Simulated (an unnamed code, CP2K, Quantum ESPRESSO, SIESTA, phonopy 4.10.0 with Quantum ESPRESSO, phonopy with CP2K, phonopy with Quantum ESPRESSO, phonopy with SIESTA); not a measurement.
# ZrB2 (P6/mmm): phonons from several programs

How far do programs and bases agree on the phonons of ZrB2 (P6/mmm)?

Main program and level: Quantum ESPRESSO 7.5; DFT LDA, plane waves, GBRV ultrasoft pseudopotentials (first level).

Report form: the programs' logs are mostly left out.

## (1) The starting structure

Symmetry: P6/mmm, No. 191, hexagonal system. Conventional cell: a = 3.170 Å, b = 3.170 Å, c = 3.533 Å, α = 90.00°, β = 90.00°, γ = 120.00°. Nearest to Zr lie 12 B at 2.54 Å. Nearest to B lie 3 B at 1.83 Å and 6 Zr at 2.54 Å. Farther neighbours are not listed.

## (2) A first look

A cheap run with smearing and empty bands tells whether the crystal has a gap, which sets the smearing width and the k meshes later on.

This step: DFT LDA, scalar-relativistic, plane waves, PAW; PAW set soft_1 (unnamed code).

Contents of input.yaml:

```yaml
crystal:
  lattice:
    - [3.17, 0.0, 0.0]
    - [-1.585, 2.74530053, 0.0]
    - [0.0, 0.0, 3.533]
  atoms:
    - { symbol: Zr, position: [0.0, 0.0, 0.0] }
    - { symbol: B, position: [0.3333333333, 0.6666666667, 0.5] }
    - { symbol: B, position: [0.6666666667, 0.3333333333, 0.5] }
kpoints:
  mp_grid: { grid: [6, 6, 6] }
hamiltonian:
  xc: lda
  pseudopotentials: { kind: paw, paw: { folder: soft_1 }, xc_functional: pbe }
scf:
  occupations: { method: gaussian, width: 0.1 }
output:
  forces: true
  stress: true
  eigenvalues: true
```

Launch:

```
$ dft run input.yaml --threads 4 --pin off --max-ram 17408MiB --backend cpu --events-out ev --progress --plain --runs-dir out
```

It took 0.95 s on 4 threads of Arm Neoverse V1, shared host; peak memory 0.27 GiB; 1.6 s of CPU time.

Worked out from the results:

```
pressure          : -8.539 GPa
volume per atom   : 10.25 Å³
gap on the k-mesh : 0 eV
```

No gap opens on this mesh, so smearing is kept; the start stands at -8.5 GPa.

## (3) Relaxing the cell, Quantum ESPRESSO LDA

A level has its own equilibrium cell, which is sought here; levels that aren't relaxed below take the first one's cell. Plane waves with GBRV ultrasoft potentials: the basis doesn't move with the atoms and converges with the cutoff.

This step: DFT LDA, plane waves, GBRV ultrasoft pseudopotentials (Quantum ESPRESSO 7.5).

Contents of relax.py:

```python
import os
import numpy as np
from ase.io import read, write
from ase.calculators.espresso import Espresso, EspressoProfile
from ase.constraints import FixSymmetry
from ase.optimize import BFGS
from ase.filters import FrechetCellFilter

def calculator(label):
    return Espresso(profile=EspressoProfile(command='mpirun -n 4 pw.x -nk 4', pseudo_dir=os.path.abspath('pseudo')), directory=label,
                    pseudopotentials={'Zr': 'Zr.upf', 'B': 'B.upf'}, kpts=(16, 16, 12),
                    input_data=dict(ecutwfc=54.0, ecutrho=324.0, occupations='smearing', smearing='fd', degauss=0.00735, conv_thr=1e-10,
                                    mixing_beta=0.7, electron_maxstep=200, tprnfor=True, tstress=True))

atoms = read('POSCAR')
atoms.set_constraint(FixSymmetry(atoms, symprec=1e-3))
atoms.calc = calculator('relax')
opt = BFGS(FrechetCellFilter(atoms), trajectory='relax.traj')
if not opt.run(fmax=0.002, steps=80):
    raise RuntimeError('relaxation not converged')
print('cell', atoms.cell.cellpar().round(4), 'volume per atom', round(atoms.get_volume() / len(atoms), 4))
```

Contents of POSCAR:

```
Zr B 
 1.0000000000000000
     3.1699999999999999    0.0000000000000000    0.0000000000000000
    -1.5850000000000000    2.7453005300000002    0.0000000000000000
     0.0000000000000000    0.0000000000000000    3.5329999999999999
 Zr  B  
   1   2
Direct
  0.0000000000000000  0.0000000000000000  0.0000000000000000
  0.3333333333000000  0.6666666667000001  0.5000000000000000
  0.6666666667000000  0.3333333333000000  0.5000000000000000
```

Launch:

```
$ python relax.py
```

The steps of the relaxation:

| step | energy less that of the first step (eV) | volume (Å³) |
| --- | --- | --- |
| 1 | 0.0000 | 30.75 |
| 2 | -0.0111 | 30.51 |
| 3 | -0.0281 | 29.66 |
| 4 | -0.0281 | 29.69 |
| 5 | -0.0281 | 29.70 |
| 6 | -0.0281 | 29.70 |
| 7 | -0.0281 | 29.69 |
| 8 | -0.0281 | 29.69 |

| conventional cell, symmetrised | before | after | change |
| --- | --- | --- | --- |
| a (Å) | 3.170 | 3.135 | -1.1 % |
| b (Å) | 3.170 | 3.135 | -1.1 % |
| c (Å) | 3.533 | 3.489 | -1.3 % |
| volume (Å³/atom) | 10.25 | 9.90 | -3.4 % |

Final coordinates:

```cif
data_structure
_symmetry_space_group_name_H-M 'P 1'
_symmetry_Int_Tables_number 1
_cell_length_a 3.1348
_cell_length_b 3.1348
_cell_length_c 3.4885
_cell_angle_alpha 90.000
_cell_angle_beta 90.000
_cell_angle_gamma 120.000
_cell_volume 29.69
loop_
_atom_site_label
_atom_site_type_symbol
_atom_site_fract_x
_atom_site_fract_y
_atom_site_fract_z
_atom_site_occupancy
Zr1 Zr 0.00000 0.00000 0.00000 1
B2 B 0.33333 0.66667 0.50000 1
B3 B 0.66667 0.33333 0.50000 1
```

Worked out from the results:

```yaml
volume_per_atom: 9.897 Å³
```

The cutoff is raised for this step, since the stress converges more slowly than the forces and a low one would shrink the cell.

## (4) Displaced cells, Quantum ESPRESSO LDA (own cell)

Moving one atom of a 2×2×2 supercell by 0.02 Å and reading all forces gives a row of force constants; symmetry keeps the number of cells small.

Contents of forces.py:

```python
import os
import numpy as np
from ase.io import read, write
from ase.calculators.espresso import Espresso, EspressoProfile
from glob import glob

def calculator(label):
    return Espresso(profile=EspressoProfile(command='mpirun -n 4 pw.x -nk 4', pseudo_dir=os.path.abspath('pseudo')), directory=label,
                    pseudopotentials={'Zr': 'Zr.upf', 'B': 'B.upf'}, kpts=(7, 7, 5),
                    input_data=dict(ecutwfc=40.0, ecutrho=240.0, occupations='smearing', smearing='fd', degauss=0.00735, conv_thr=1e-10,
                                    mixing_beta=0.7, electron_maxstep=200, tprnfor=True, tstress=False))

forces = []
for name in sorted(glob('POSCAR-*')):
    atoms = read(name, format='vasp')
    atoms.calc = calculator(name.replace('POSCAR', 'disp'))
    forces.append(atoms.get_forces())
    print(name, 'energy', round(atoms.get_potential_energy(), 6), 'eV  largest force', round(float(abs(forces[-1]).max()), 5), 'eV/A', flush=True)
np.save('forces.npy', np.array(forces))
```

Contents of POSCAR:

```
Zr B 
 1.0000000000000000
     3.1348364236089177    0.0000000000000000    0.0000000000000000
    -1.5674182118044588    2.7148479795540785    0.0000000000000000
     0.0000000000000000    0.0000000000000000    3.4885393999999996
 Zr  B  
   1   2
Direct
  0.0000000000000000  0.0000000000000000  0.0000000000000000
  0.3333333333333334  0.6666666666666667  0.5000000000000000
  0.6666666666666666  0.3333333333333334  0.5000000000000000
```

Contents of displace.py:

```python
import phonopy
from phonopy.interface.calculator import read_crystal_structure, write_supercells_with_displacements

cell, info = read_crystal_structure('POSCAR', interface_mode='vasp')
ph = phonopy.Phonopy(cell, supercell_matrix=[2, 2, 2], primitive_matrix='P')
ph.generate_displacements(distance=0.02)
write_supercells_with_displacements('vasp', ph.supercell, ph.supercells_with_displacements)
ph.save('phonopy_disp.yaml')
print(len(ph.supercells_with_displacements), 'displaced supercells of', len(ph.supercell), 'atoms')
```

Launch:

```
$ python displace.py
$ python forces.py
```

The largest force components lie between 0.24 and 0.30 eV/Å. The forces are taken at 40 Ry, well under the cutoff of the relaxation, so they carry a larger basis error.

## (5) Force constants by phonopy, Quantum ESPRESSO LDA (own cell)

Forces over shifts give the constants, symmetry fills in the rest, and the drift of the forces is removed so that the acoustic modes vanish at Γ. Only wavevectors that fit the supercell are exact.

Contents of phonons.py:

```python
import numpy as np
import phonopy

ph = phonopy.load('phonopy_disp.yaml', produce_fc=False, is_nac=False)
f = np.load('forces.npy')
ph.forces = f - f.mean(axis=1, keepdims=True)
ph.produce_force_constants()
ph.symmetrize_force_constants()
ph.run_mesh([2, 2, 2], is_gamma_center=True)
for q, w, x in zip(ph.mesh.qpoints, ph.mesh.weights, ph.mesh.frequencies):
    print('q', np.round(q, 4), 'weight', w, 'THz', np.round(x, 3))
ph.run_mesh([15, 15, 15], is_gamma_center=True)
ph.run_thermal_properties(temperatures=[100, 300], cutoff_frequency=0.05)
for t, F, S, C in zip(*ph.thermal_properties.thermal_properties):
    print(f'T {t:.0f} K  F {F:.3f} kJ/mol  S {S:.3f} J/K/mol  Cv {C:.3f} J/K/mol')
```

Launch:

```
$ python phonons.py
```

Worked out from the results:

* share of modes beyond 3i cm⁻¹ on the dense interpolated mesh: 0
* lowest frequency on the path: 0 cm⁻¹
* highest optical zone-centre mode (no LO-TO term): 797.1 cm⁻¹
* lowest optical zone-centre mode: 467.6 cm⁻¹
* lowest mode on the q mesh (acoustic ones at the zone centre apart): 219.0 cm⁻¹

No LO-TO term; unit eigenvectors of the mass-weighted matrix. The modes at Γ (shares of kinetic energy by element, %):

| mode | frequency (cm⁻¹) | Zr % | B % |
| --- | --- | --- | --- |
| 1 | 0.0 | 81 | 19 |
| 2 | 0.0 | 81 | 19 |
| 3 | 0.0 | 81 | 19 |
| 4 | 467.6 | 19 | 81 |
| 5 | 467.6 | 19 | 81 |
| 6 | 488.9 | 19 | 81 |
| 7 | 578.8 | 0 | 100 |
| 8 | 797.1 | 0 | 100 |
| 9 | 797.1 | 0 | 100 |

Displacements in mode 5 (467.6 cm⁻¹), the largest set to 1:
```
Zr1  0.00 -0.24  0.00
B2   0.00  1.00  0.00
B3   0.00  1.00  0.00
```

Displacements in mode 8 (797.1 cm⁻¹), the largest set to 1:
```
Zr1  0.00  0.00  0.00
B2   0.20  1.00  0.00
B3  -0.20 -1.00  0.00
```

Frequencies (cm⁻¹) at each irreducible wavevector; negative means imaginary. Frequencies by wavevector:

| q (fractions) | star | mode 1 | mode 2 | mode 3 | mode 4 | mode 5 | mode 6 | mode 7 | mode 8 | mode 9 |
| --- | --- | --- | --- | --- | --- | --- | --- | --- | --- | --- |
| 0 0 0 | 1 | 0 | 0 | 0 | 467.6 | 467.6 | 488.9 | 578.8 | 797.1 | 797.1 |
| -0.5 0 0 | 3 | 234.2 | 241.8 | 300.6 | 526.1 | 544.5 | 551.6 | 718.5 | 720.9 | 742.3 |
| 0 0 -0.5 | 1 | 219 | 219 | 248.6 | 419.3 | 419.3 | 512.4 | 635.9 | 802.2 | 802.2 |
| -0.5 0 -0.5 | 3 | 234.3 | 258.8 | 271.2 | 522.5 | 556.8 | 611.6 | 690.2 | 733.7 | 746.4 |

Phonopy, no LO-TO term. The phonon branches at the labelled points (cm⁻¹):

| point | branch 1 | branch 2 | branch 3 | branch 4 | branch 5 | branch 6 | branch 7 | branch 8 | branch 9 |
| --- | --- | --- | --- | --- | --- | --- | --- | --- | --- |
| Γ | 0 | 0 | 0 | 468 | 468 | 489 | 579 | 797 | 797 |
| halfway | 176 | 177 | 239 | 487 | 511 | 565 | 570 | 763 | 794 |
| M | 234 | 242 | 301 | 526 | 544 | 552 | 718 | 721 | 742 |
| halfway | 247 | 249 | 294 | 546 | 552 | 567 | 705 | 722 | 734 |
| K | 253 | 276 | 276 | 550 | 550 | 628 | 689 | 689 | 741 |
| halfway | 195 | 199 | 256 | 506 | 517 | 568 | 583 | 760 | 786 |
| Γ | 0 | 0 | 0 | 468 | 468 | 489 | 579 | 797 | 797 |
| halfway | 145 | 145 | 177 | 447 | 447 | 500 | 608 | 800 | 800 |
| A | 219 | 219 | 248 | 419 | 419 | 512 | 636 | 802 | 802 |
| halfway | 237 | 240 | 246 | 466 | 530 | 540 | 628 | 779 | 792 |
| L | 234 | 259 | 271 | 522 | 557 | 612 | 690 | 734 | 746 |
| halfway | 235 | 264 | 272 | 561 | 565 | 604 | 690 | 714 | 746 |
| H | 235 | 271 | 271 | 585 | 585 | 620 | 683 | 683 | 744 |
| halfway | 236 | 246 | 252 | 490 | 536 | 561 | 625 | 774 | 784 |
| A | 219 | 219 | 248 | 419 | 419 | 512 | 636 | 802 | 802 |
| jump to L | 234 | 259 | 271 | 522 | 557 | 612 | 690 | 734 | 746 |
| halfway | 239 | 247 | 286 | 524 | 551 | 582 | 706 | 732 | 738 |
| M | 234 | 242 | 301 | 526 | 544 | 552 | 718 | 721 | 742 |
| jump to H | 235 | 271 | 271 | 585 | 585 | 620 | 683 | 683 | 744 |
| halfway | 244 | 273 | 273 | 568 | 568 | 624 | 686 | 686 | 742 |
| K | 253 | 276 | 276 | 550 | 550 | 628 | 689 | 689 | 741 |

Phonopy on the run's constants, 21x21x17 mesh, Gaussian sigma 6.0 cm-1. Phonon density of states against wavenumber; read off at these points; values in 1/cm⁻¹/cell:

| wavenumber (cm⁻¹) | B | Zr |
| --- | --- | --- |
| 0.0 | 8.9e-6 | 2.0e-5 |
| 20.0 | 0 | 0 |
| 40.0 | 3.0e-5 | 1.2e-4 |
| 60.0 | 5.2e-5 | 2.3e-4 |
| 80.0 | 1.2e-4 | 5.5e-4 |
| 100.0 | 1.9e-4 | 9.7e-4 |
| 120.0 | 2.1e-4 | 0.00123 |
| 140.0 | 3.3e-4 | 0.00213 |
| 160.0 | 4.3e-4 | 0.00337 |
| 180.0 | 5.3e-4 | 0.00537 |
| 200.0 | 6.3e-4 | 0.00906 |
| 220.0 | 7.6e-4 | 0.0209 |
| 234.8 | 9.0e-4 | 0.0506 |
| 240.0 | 7.1e-4 | 0.0497 |
| 260.0 | 2.4e-4 | 0.0286 |
| 280.0 | 2.5e-4 | 0.0214 |
| 300.0 | 2.5e-5 | 0.00358 |
| 320.0 | 0 | 0 |
| 340.0 | 0 | 0 |
| 360.0 | 0 | 0 |
| 380.0 | 0 | 0 |
| 400.0 | 3.8e-7 | 0 |
| 420.0 | 5.4e-4 | 7.9e-6 |
| 440.0 | 0.00263 | 1.2e-4 |
| 460.0 | 0.00579 | 4.9e-4 |
| 480.0 | 0.00866 | 6.5e-4 |
| 500.0 | 0.0134 | 8.9e-4 |
| 520.0 | 0.0240 | 7.9e-4 |
| 540.0 | 0.0288 | 5.5e-4 |
| 554.2 | 0.0316 | 4.1e-4 |
| 560.0 | 0.0289 | 3.2e-4 |
| 580.0 | 0.0212 | 1.0e-4 |
| 600.0 | 0.0194 | 7.4e-5 |
| 620.0 | 0.0149 | 4.6e-5 |
| 640.0 | 0.00605 | 3.0e-5 |
| 660.0 | 0.00615 | 3.0e-5 |
| 680.0 | 0.00899 | 4.6e-5 |
| 687.2 | 0.00944 | 5.0e-5 |
| 700.0 | 0.00730 | 3.6e-5 |
| 720.0 | 0.00791 | 3.2e-5 |
| 740.0 | 0.0297 | 1.1e-4 |
| 745.8 | 0.0327 | 1.2e-4 |
| 760.0 | 0.0228 | 5.6e-5 |
| 780.0 | 0.0210 | 3.0e-5 |
| 793.7 | 0.0247 | 2.0e-5 |
| 800.0 | 0.0178 | 1.0e-5 |
| 820.0 | 4.9e-5 | 0 |

The lowest mode on the 2×2×2 mesh, acoustic ones at Γ apart, lies at 219 cm⁻¹.

## (6) The level's own cell, SIESTA LDA SZP

A level has its own equilibrium cell, which is sought here; levels that aren't relaxed below take the first one's cell. Strictly confined atomic orbitals (SZP) keep the basis small; forces then carry an error of the basis and a ripple from the real-space grid.

This step: DFT LDA, numerical atomic orbitals (SZP), PseudoDojo norm-conserving pseudopotentials converted to PSML (SIESTA 5.4.2).

Contents of relax.py:

```python
import os
import numpy as np
from ase.io import read, write
from ase.units import Rydberg
from ase.calculators.siesta import Siesta
from ase.calculators.siesta.parameters import Species
from ase.constraints import FixSymmetry
from ase.optimize import BFGS
from ase.filters import FrechetCellFilter

def calculator(label):
    return Siesta(label='siesta', directory=label, command='mpirun -n 4 siesta < PREFIX.fdf > PREFIX.out', xc='PW92', basis_set='SZP',
                  energy_shift=0.005 * Rydberg, mesh_cutoff=800 * Rydberg, spin='non-polarized', pseudo_path=os.path.abspath('pseudo'), symlink_pseudos=True,
                  species=[Species(symbol=e, basis_set='SZP', pseudopotential=e + '.psml') for e in ['Zr', 'B']],
                  fdf_arguments={'kgrid.MonkhorstPack': ['16 0 0 0.0', '0 16 0 0.0', '0 0 12 0.0'], 'SCF.DM.Tolerance': 1e-6, 'MaxSCFIterations': 200, 'SCF.MustConverge': True,
                                 'ElectronicTemperature': '0.1 eV', 'SCF.Mixer.Weight': 0.2, 'SCF.Mixer.History': 8, 'Diag.ParallelOverK': True,
                                 'Grid.CellSampling': ['0.5 0.5 0.0', '0.5 0.0 0.5', '0.0 0.5 0.5']})

atoms = read('POSCAR')
atoms.set_constraint(FixSymmetry(atoms, symprec=1e-3))
atoms.calc = calculator('relax')
opt = BFGS(FrechetCellFilter(atoms), trajectory='relax.traj')
if not opt.run(fmax=0.002, steps=80):
    raise RuntimeError('relaxation not converged')
print('cell', atoms.cell.cellpar().round(4), 'volume per atom', round(atoms.get_volume() / len(atoms), 4))
```

POSCAR is that of step 4.

Launch:

```
$ python relax.py
```

Step by step:

| step | energy less that of the first step (eV) | largest force (eV/Å) | volume (Å³) |
| --- | --- | --- | --- |
| 1 | 0.0000 | 0.0002 | 29.69 |
| 2 | -0.0048 | 0.0001 | 29.83 |
| 3 | -0.0127 | 0.0003 | 30.30 |
| 4 | -0.0129 | 0.0003 | 30.31 |
| 5 | -0.0134 | 0.0002 | 30.30 |
| 6 | -0.0135 | 0.0002 | 30.27 |
| 7 | -0.0135 | 0.0002 | 30.25 |

| conventional cell, symmetrised | before | after | change |
| --- | --- | --- | --- |
| a (Å) | 3.135 | 3.169 | +1.1 % |
| b (Å) | 3.135 | 3.169 | +1.1 % |
| c (Å) | 3.489 | 3.478 | -0.3 % |
| volume (Å³/atom) | 9.90 | 10.08 | +1.9 % |

Final coordinates:

```
CELL_PARAMETERS angstrom
3.16916 0.00000 0.00000
-1.58458 2.74457 0.00000
0.00000 0.00000 3.47836
ATOMIC_POSITIONS crystal
Zr 0.00000 0.00000 0.00000
B 0.33333 0.66667 0.50000
B 0.66667 0.33333 0.50000
```

Worked out from the results:

```
volume per atom : 10.08 Å³
```

Its volume is 1.9 % above that of the first level.

## (7) Forces on displaced supercells, SIESTA LDA SZP (own cell)

Contents of forces.py:

```python
import os
import numpy as np
from ase.io import read, write
from ase.units import Rydberg
from ase.calculators.siesta import Siesta
from ase.calculators.siesta.parameters import Species
from glob import glob

def calculator(label):
    return Siesta(label='siesta', directory=label, command='mpirun -n 4 siesta < PREFIX.fdf > PREFIX.out', xc='PW92', basis_set='SZP',
                  energy_shift=0.005 * Rydberg, mesh_cutoff=800 * Rydberg, spin='non-polarized', pseudo_path=os.path.abspath('pseudo'), symlink_pseudos=True,
                  species=[Species(symbol=e, basis_set='SZP', pseudopotential=e + '.psml') for e in ['Zr', 'B']],
                  fdf_arguments={'kgrid.MonkhorstPack': ['7 0 0 0.0', '0 7 0 0.0', '0 0 5 0.0'], 'SCF.DM.Tolerance': 1e-6, 'MaxSCFIterations': 200, 'SCF.MustConverge': True,
                                 'ElectronicTemperature': '0.1 eV', 'SCF.Mixer.Weight': 0.2, 'SCF.Mixer.History': 8, 'Diag.ParallelOverK': True,
                                 'Grid.CellSampling': ['0.5 0.5 0.0', '0.5 0.0 0.5', '0.0 0.5 0.5']})

forces = []
for name in sorted(glob('POSCAR-*')):
    atoms = read(name, format='vasp')
    atoms.calc = calculator(name.replace('POSCAR', 'disp'))
    forces.append(atoms.get_forces())
    print(name, 'energy', round(atoms.get_potential_energy(), 6), 'eV  largest force', round(float(abs(forces[-1]).max()), 5), 'eV/A', flush=True)
np.save('forces.npy', np.array(forces))
```

Contents of POSCAR:

```
Zr B 
 1.0000000000000000
     3.1691599603605796    0.0000000000000000    0.0000000000000000
    -1.5845799801802900    2.7445730343287460    0.0000000000000000
     0.0000000000000000    0.0000000000000000    3.4783555000000010
 Zr  B  
   1   2
Direct
  0.0000000000000000  0.0000000000000000  0.0000000000000000
  0.3333333333333333  0.6666666666666666  0.5000000000000000
  0.6666666666666666  0.3333333333333333  0.5000000000000000
```

displace.py is that of step 4.

Launch:

```
$ python displace.py
$ python forces.py
```

Worked out from the results:

```yaml
net_force_left_over_by_displaced_cell: 3.70e-4, 1.20e-4 eV/Å
```

The largest force components lie between 0.25 and 0.32 eV/Å.

[end of part 1 of 2]

[Host names and launcher messages were left out of these logs when they were recorded.]

[Logs are printed without paths, hosts, clocks, repeated set-up lines and the standing remarks that a program may print on its own settings, such as how far it seeks lower states.]

[Hosts, paths, dates, database ids (printed as entryN), source tags and the programs' standing remarks are cut or masked in the printed files.]
